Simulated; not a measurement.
## SnSe (Pnma): the gap up the ladder of methods

Aim: the gap of SnSe (Pnma) at several levels of theory on one structure, with the time that each takes.

Program: an electronic-structure code. Level of theory: density functionals, hybrids and G0W0, plane waves, PAW. Results are calculated unless marked as measured.

**What was measured.**

- Gap 0.99 eV: fundamental indirect gap E0 (VBM on Gamma-X to CBM on Gamma-Y); x-polarised optical absorption, Tauc plot; 20 K; bulk crystal (exfoliated Bridgman single crystal, intrinsic p-type) (“Linear dichroism of the optical properties of SnS and SnSe van der Waals crystals”, 2024, arxiv:2409.17412).

- Gap 1.07 eV: lowest direct transition E1, y-polarised, valley on Gamma-Y (PR value); photoreflectance, Aspnes fit; 20 K; bulk crystal (exfoliated Bridgman single crystal) (“Linear dichroism of the optical properties of SnS and SnSe van der Waals crystals”, 2024, arxiv:2409.17412).

- Gap 0.923 eV: experimental band gap quoted from earlier work; bulk crystal (literature SnSe) (quoted in “Giant Seebeck effect in Ge-doped SnSe”, 2016, pmc:4890000).

- Gap 0.86 eV: band gap at room temperature, lower end of reported range; earlier reports; 300 K; bulk crystal (quoted in “Direct observation of double valence-band extrema and anisotropic effective masses of the thermoelectric material SnSe”, 2017, arxiv:1712.09198).

- Gap 0.8 eV: indirect optical gap from linear fit of optical conductivity (2D indirect-gap form, phonon energy neglected); optical reflectance, Kramers-Kronig; 300 K; bulk crystal (Bridgman single crystal, freshly cleaved, unintentionally p-type) (“Quasi-two-dimensional thermoelectricity in SnSe”, 2018, arxiv:1802.08069).

This is a selection; 1 further report is not listed.

Most raw output is cut from this account.

In doubt: masses and optical values from hybrid runs of this build are listed as unsure (step 8), which bears on the screening that GW takes from such a start.

## 1. The structure

The structure is orthorhombic, space group Pnma (No. 62). The conventional cell has a = 11.502 Å, b = 4.154 Å, c = 4.444 Å, α = 90.00°, β = 90.00°, γ = 90.00°. Nearest to Sn lie 5 Se at 2.77 to 3.32 Å. Nearest to Se lie 5 Sn at 2.77 to 3.32 Å. Farther neighbours and most contacts between anions are not listed.

Geometry: measured lattice cell, ions relaxed with PBE; the structure entry is the Materials Project's. The runs that relaxed it are not among those shown. The default PAW set here is soft_2. Its files were made with PBE.

## 2. LDA on the 2×6×6 mesh

This step: DFT, LDA, plane waves, PAW.

input.yaml

```yaml
crystal:
  lattice:
    - [11.5022, 0.0, 0.0]
    - [0.0, 4.154, 0.0]
    - [0.0, 0.0, 4.4445]
  atoms:
    - { symbol: Sn, position: [0.6180906623, 0.75, 0.397535038] }
    - { symbol: Sn, position: [0.8819093377, 0.25, 0.897535038] }
    - { symbol: Sn, position: [0.3819093377, 0.25, 0.602464962] }
    - { symbol: Sn, position: [0.1180906623, 0.75, 0.102464962] }
    - { symbol: Se, position: [0.1433532693, 0.25, 0.5232051378] }
    - { symbol: Se, position: [0.6433532693, 0.25, 0.9767948622] }
    - { symbol: Se, position: [0.3566467307, 0.75, 0.0232051378] }
    - { symbol: Se, position: [0.8566467307, 0.75, 0.4767948622] }
kpoints:
  mp_grid: { grid: [2, 6, 6] }
  band_path:
    path:
      - [0.0, 0.0, 0.0]
      - [0.5, 0.0, 0.0]
      - [0.5, 0.5, 0.0]
      - [0.0, 0.5, 0.0]
      - [0.0, 0.0, 0.5]
      - [0.5, 0.0, 0.5]
      - [0.5, 0.5, 0.5]
      - [0.0, 0.5, 0.5]
      - [0.0, 0.0, 0.35]
      - [0.0, 0.3333333333, 0.0]
    npoints: 1
hamiltonian:
  xc: lda
scf:
  occupations: { method: fixed }
  n_extra_bands: 6
output:
  eigenvalues: true
  forces: true
  stress: true
```

Run with:

```sh
> dft run input.yaml --threads 3 --pin off --max-ram 92160MiB --backend cuda --events-out ev --progress --plain --runs-dir out --devices 1 --max-vram 13GiB
```

It took 9.7 s on 1 × NVIDIA H100 80GB HBM3 (shared by 6 runs) with 3 threads of AMD EPYC 7R13 (Zen 3), shared host; peak memory 0.98 GiB; 11 s of CPU time.

This step gave:

* pressure: -2.342 GPa
* gap: 0.3806 eV
* valence top at: k = (0.000, 0.000, 0.350)
* conduction bottom at: k = (0.000, 0.333, 0.000)
* least direct gap: 0.6086 eV

Over mesh and listed points the gap is 0.381 eV, from k = (0.000, 0.000, 0.350) to k = (0.000, 0.333, 0.000). The least direct gap found is 0.609 eV, at k = (0.000, 0.333, 0.000). On the 2×6×6 mesh alone the same run gives 0.390 eV, so that mesh misses an edge of LDA: 0.390 − 0.381 = +0.009 eV.

## 3. PBE on the 2×6×6 mesh

Levels along a band path and on the mesh show where this functional puts the band edges.

This step: DFT, PBE, plane waves, PAW.

input.yaml: that of step 2 with these lines changed.

```diff
@@ -18,17 +18,11 @@
     path:
-      - [0.0, 0.0, 0.0]
-      - [0.5, 0.0, 0.0]
-      - [0.5, 0.5, 0.0]
-      - [0.0, 0.5, 0.0]
-      - [0.0, 0.0, 0.5]
-      - [0.5, 0.0, 0.5]
-      - [0.5, 0.5, 0.5]
-      - [0.0, 0.5, 0.5]
-      - [0.0, 0.0, 0.35]
-      - [0.0, 0.3333333333, 0.0]
-    npoints: 1
+      - [[0.0, 0.0, 0.0], [0.5, 0.0, 0.0], [0.5, 0.5, 0.0], [0.0, 0.5, 0.0], [0.0, 0.0, 0.0], [0.0, 0.0, 0.5], [0.5, 0.0, 0.5], [0.5, 0.5, 0.5], [0.0, 0.5, 0.5], [0.0, 0.0, 0.5]]
+      - [[0.5, 0.0, 0.0], [0.5, 0.0, 0.5]]
+      - [[0.0, 0.5, 0.0], [0.0, 0.5, 0.5]]
+      - [[0.5, 0.5, 0.0], [0.5, 0.5, 0.5]]
+    npoints: 10
 hamiltonian:
-  xc: lda
+  xc: pbe
 scf:
-  occupations: { method: fixed }
+  occupations: { method: fermi_dirac, width: 0.02 }
   n_extra_bands: 6
@@ -38 +32,5 @@
   stress: true
+  write_density: true
+  write_potential: true
+  elf: true
+  volumetric_format: npy
```

The job ended after 7.3 s (1 × NVIDIA H100 80GB HBM3 (shared by 6 runs) with 3 threads; peak memory 1.2 GiB).

This step gave:

```
pressure             : 2.089 GPa
filled bands         : 60
gap                  : 0.4534 eV
valence top at       : k = (0.000, 0.000, 0.350)
conduction bottom at : k = (0.000, 0.333, 0.000)
least direct gap     : 0.6544 eV
```

Over mesh and path the gap is 0.453 eV, from k = (0.000, 0.000, 0.350) to k = (0.000, 0.333, 0.000). The least direct gap found is 0.654 eV, at k = (0.000, 0.333, 0.000). PBE against LDA: 0.453 − 0.381 = +0.072 eV, with the same mesh, files and cutoff, and both edges at the same k points.

## 4. PBE+SOC on the 2×6×6 mesh

This run has two-component orbitals with spin-orbit coupling.

This step: DFT, PBE with spin-orbit coupling, plane waves, PAW.

input.yaml, the sections that differ from step 3:

```yaml
kpoints:
  mp_grid: { grid: [2, 6, 6] }
  band_path:
    path:
      - [0.0, 0.0, 0.0]
      - [0.5, 0.0, 0.0]
      - [0.5, 0.5, 0.0]
      - [0.0, 0.5, 0.0]
      - [0.0, 0.0, 0.5]
      - [0.5, 0.0, 0.5]
      - [0.5, 0.5, 0.5]
      - [0.0, 0.5, 0.5]
      - [0.0, 0.0, 0.35]
      - [0.0, 0.3333333333, 0.0]
    npoints: 1
scf:
  occupations: { method: fermi_dirac, width: 0.02 }
  n_extra_bands: 12
magnetization:
  noncollinear: true
  spin_orbit: true
output:
  eigenvalues: true
  forces: true
  stress: true
# crystal, hamiltonian: as in step 3
```

Wall time 13 s (1 × NVIDIA H100 80GB HBM3 (shared by 6 runs) with 3 threads); peak memory 1.3 GiB; 18 s of CPU time.

Numbers from this step:

```yaml
pressure: 2.071 GPa
gap: 0.4261 eV
valence_top_at: k = (0.000, 0.000, 0.350)
conduction_bottom_at: k = (0.000, 0.333, 0.000)
least_direct_gap: 0.6381 eV
```

Over mesh and listed points the gap is 0.426 eV, from k = (0.000, 0.000, 0.350) to k = (0.000, 0.333, 0.000). The least direct gap found is 0.638 eV, at k = (0.000, 0.333, 0.000). PBE+SOC against PBE: 0.426 − 0.453 = −0.027 eV, with the same mesh, set of files (read in its fully relativistic form for the spin-orbit run) and cutoff, and both edges at the same k points. The spin-orbit run sees mesh and listed points alone, so its gap is an upper bound: the coupling can move an edge off these points, and the change over the zone, its sign included where it is small, is not known.

## 5. HSE06 on the 2×4×4 mesh

HSE06 mixes in a quarter of exact exchange at short range.

This step: DFT, HSE06, plane waves, PAW.

input.yaml: that of step 4 with these lines changed.

```diff
@@ -15,3 +15,3 @@
 kpoints:
-  mp_grid: { grid: [2, 6, 6] }
+  mp_grid: { grid: [2, 4, 4] }
   band_path:
@@ -30,12 +30,11 @@
 hamiltonian:
-  xc: pbe
+  xc: hse06
 scf:
-  occupations: { method: fermi_dirac, width: 0.02 }
-  n_extra_bands: 12
-magnetization:
-  noncollinear: true
-  spin_orbit: true
+  occupations: { method: fixed }
+  n_extra_bands: 6
 output:
   eigenvalues: true
-  forces: true
-  stress: true
+  write_density: true
+  write_potential: true
+  elf: true
+  volumetric_format: npy
```

Elapsed: 45 s, on 1 × NVIDIA H100 80GB HBM3 (shared by 6 runs) with 3 threads; peak memory 1.6 GiB.

This step gave:

- gap: 0.8620 eV
- valence top at: k = (0.000, 0.000, 0.350)
- conduction bottom at: k = (0.000, 0.333, 0.000)
- least direct gap: 1.044 eV
- exact-exchange fraction: 0.25

Over mesh and listed points the gap is 0.862 eV, from k = (0.000, 0.000, 0.350) to k = (0.000, 0.333, 0.000). The least direct gap found is 1.044 eV, at k = (0.000, 0.333, 0.000). On the 2×4×4 mesh alone the same run gives 1.194 eV, so that mesh misses an edge of HSE06: 1.194 − 0.862 = +0.332 eV. HSE06 against PBE: 0.862 − 0.453 = +0.409 eV. The runs also differ in mesh (2×6×6 and 2×4×4), so how much of this comes from the functional alone is not known.

## 6. PBE0 on the 2×4×4 mesh

PBE0 mixes in a quarter of exact exchange at all distances.

This step: DFT, PBE0, plane waves, PAW.

input.yaml: that of step 5 with these lines changed.

```diff
@@ -30,3 +30,3 @@
 hamiltonian:
-  xc: hse06
+  xc: pbe0
 scf:
@@ -36,5 +36 @@
   eigenvalues: true
-  write_density: true
-  write_potential: true
-  elf: true
-  volumetric_format: npy
```

Run time: 67 s. Hardware: 1 × NVIDIA H100 80GB HBM3 (shared by 6 runs) with 3 threads; peak memory 1.6 GiB; 1.9 min of CPU time.

Numbers from this step:

```
gap                     : 1.279 eV
valence top at          : k = (0.000, 0.000, 0.350)
conduction bottom at    : k = (0.000, 0.333, 0.000)
least direct gap        : 1.445 eV
exact-exchange fraction : 0.25
```

Over mesh and listed points the gap is 1.279 eV, from k = (0.000, 0.000, 0.350) to k = (0.000, 0.333, 0.000). The least direct gap found is 1.445 eV, at k = (0.000, 0.333, 0.000). On the 2×4×4 mesh alone the same run gives 1.783 eV, so that mesh misses an edge of PBE0: 1.783 − 1.279 = +0.504 eV. PBE0 against HSE06: 1.279 − 0.862 = +0.417 eV, with the same mesh, files and cutoff, and both edges at the same k points.

## 7. G0W0@PBE, 2×4×4 mesh, 975 empty bands, screening to 160 eV

G0W0 replaces the xc potential by a self-energy built once from the orbitals of the start. Levels are corrected in the window of bands that the input names, at points of the mesh.

This step: G0W0 on PBE, plane waves, PAW.

input.yaml: that of step 6 with these lines changed.

```diff
@@ -16,21 +16,11 @@
   mp_grid: { grid: [2, 4, 4] }
-  band_path:
-    path:
-      - [0.0, 0.0, 0.0]
-      - [0.5, 0.0, 0.0]
-      - [0.5, 0.5, 0.0]
-      - [0.0, 0.5, 0.0]
-      - [0.0, 0.0, 0.5]
-      - [0.5, 0.0, 0.5]
-      - [0.5, 0.5, 0.5]
-      - [0.0, 0.5, 0.5]
-      - [0.0, 0.0, 0.35]
-      - [0.0, 0.3333333333, 0.0]
-    npoints: 1
 hamiltonian:
-  xc: pbe0
+  xc: pbe
 scf:
   occupations: { method: fixed }
-  n_extra_bands: 6
-output:
-  eigenvalues: true
+gw:
+  n_empty_bands: 975
+  ecut_chi: 160.0
+  qp_bands: [v2, c2]
+  qp_kpoints: band_edges
+  screening: { model: contour_deformation }
```

Elapsed: 1.7 min, on 1 × NVIDIA H100 80GB HBM3 (shared by 6 runs) with 3 threads; peak memory 5.1 GiB.

This step gave:

| Quantity | Value |
| --- | --- |
| bands summed | 1035 |
| RPA ε∞ on this mesh (eigenvalues) | 15.43, 16.81, 25.16 |
| plane waves in the screening matrix | 1003 |
| G0W0 gap over the corrected points | 1.152 eV |
| k of the valence top | 0, 0, -0.5 |
| k of the conduction bottom | 0, 0, 0 |
| starting gap on the mesh | 0.8500 eV |
| Z at the valence top | 0.7572 |
| Z at the conduction bottom | 0.7724 |
| least direct G0W0 gap over the corrected points | 1.543 eV |

Over 12 of 18 irreducible mesh points the G0W0 gap is 1.152 eV, from k = (0.000, 0.000, -0.500) to k = Γ. The PBE gap of this run on the mesh is 0.850 eV. Other states bound it: the two that bound the G0W0 gap lie 0.862 eV apart in PBE, so state for state the correction is 1.152 − 0.862 = +0.290 eV, while gap against gap it is 1.152 − 0.850 = +0.302 eV.

## 8. G0W0@HSE06, 2×4×4 mesh, 453 empty bands, screening to 96 eV

This step: G0W0 on HSE06, plane waves, PAW.

input.yaml: that of step 7 with these lines changed.

```diff
@@ -17,3 +17,3 @@
 hamiltonian:
-  xc: pbe
+  xc: hse06
 scf:
@@ -21,4 +21,4 @@
 gw:
-  n_empty_bands: 975
-  ecut_chi: 160.0
+  n_empty_bands: 453
+  ecut_chi: 96
   qp_bands: [v2, c2]
```

Wall time 2 min (1 × NVIDIA H100 80GB HBM3 (shared by 6 runs) with 3 threads); peak memory 3.1 GiB.

Numbers from this step:

```
bands summed                                    : 513
RPA ε∞ on this mesh (eigenvalues)               : 12.19, 13.34, 16.70
plane waves in the screening matrix             : 459
G0W0 gap over the corrected points              : 1.227 eV
k of the valence top                            : -0.5, 0, -0.5
k of the conduction bottom                      : 0, 0, 0
starting gap on the mesh                        : 1.194 eV
Z at the valence top                            : 0.7819
Z at the conduction bottom                      : 0.7943
least direct G0W0 gap over the corrected points : 1.671 eV
```

Over 9 of 18 irreducible mesh points the G0W0 gap is 1.227 eV, from k = (-0.500, 0.000, -0.500) to k = Γ. The HSE06 gap of this run on the mesh is 1.194 eV. The two states that bound the G0W0 gap lie that far apart at the start, so the correction of the gap is 1.227 − 1.194 = +0.033 eV. G0W0@HSE06 against G0W0@PBE with 513 bands (a further run, in the table below): 1.227 − 1.072 = +0.155 eV, with the same mesh, files and cutoffs, and both edges at the same k points.

## 9. G0W0@LDA, 2×4×4 mesh, 453 empty bands, screening to 96 eV

This step: G0W0 on LDA, plane waves, PAW.

input.yaml: that of step 8 with these lines changed.

```diff
@@ -17,3 +17,3 @@
 hamiltonian:
-  xc: hse06
+  xc: lda
 scf:
```

The job ended after 87 s (1 × NVIDIA H100 80GB HBM3 (shared by 6 runs) with 3 threads; peak memory 2.4 GiB; 2.3 min of CPU time).

Numbers from this step:

```yaml
bands_summed: 513
rpa_eps_infinity_on_this_mesh_eigenvalues: 15.89, 17.22, 26.77
plane_waves_in_the_screening_matrix: 459
g0w0_gap_over_the_corrected_points: 1.079 eV
k_of_the_valence_top: -0.5, 0, -0.5
k_of_the_conduction_bottom: 0, 0, 0
starting_gap_on_the_mesh: 0.8406 eV
z_at_the_valence_top: 0.7559
z_at_the_conduction_bottom: 0.7713
least_direct_g0w0_gap_over_the_corrected_points: 1.483 eV
```

Over 12 of 18 irreducible mesh points the G0W0 gap is 1.079 eV, from k = (-0.500, 0.000, -0.500) to k = Γ. The LDA gap of this run on the mesh is 0.841 eV. The two states that bound the G0W0 gap lie that far apart at the start, so the correction of the gap is 1.079 − 0.841 = +0.238 eV. G0W0@LDA against G0W0@HSE06 with 513 bands: 1.079 − 1.227 = −0.148 eV, with the same mesh, files and cutoffs, and both edges at the same k points.

[end of part 1 of 2]

[Paths, hosts, dates, memory and timing lines, banners, echoed tables and standing remarks are left out of the program output.]

[Logs are printed without paths, hosts, clocks, repeated set-up lines and the standing remarks that a program may print on its own settings, such as how far it seeks lower states.]

[Runs of the session that timed out or met a known fault of the program may be left out.]

[Cells called generated may have been cut or substituted from an entry of the Crystallography Open Database or the Materials Project.]

[Hosts, paths, dates, database ids (printed as entryN), source tags and the programs' standing remarks are cut or masked in the printed files.]

[Where an RPA ε∞ is given, it is that of the G0W0 mesh and is not shown converged in it. Names of k-points follow the symmetry that the program found, which can be lower than the space group named. Band edges on a path are those of the sampled points; other points can move an edge, and change direct to indirect where valleys lie close.]

[Hybrid gaps are those of their k-mesh and are not shown converged in it.]
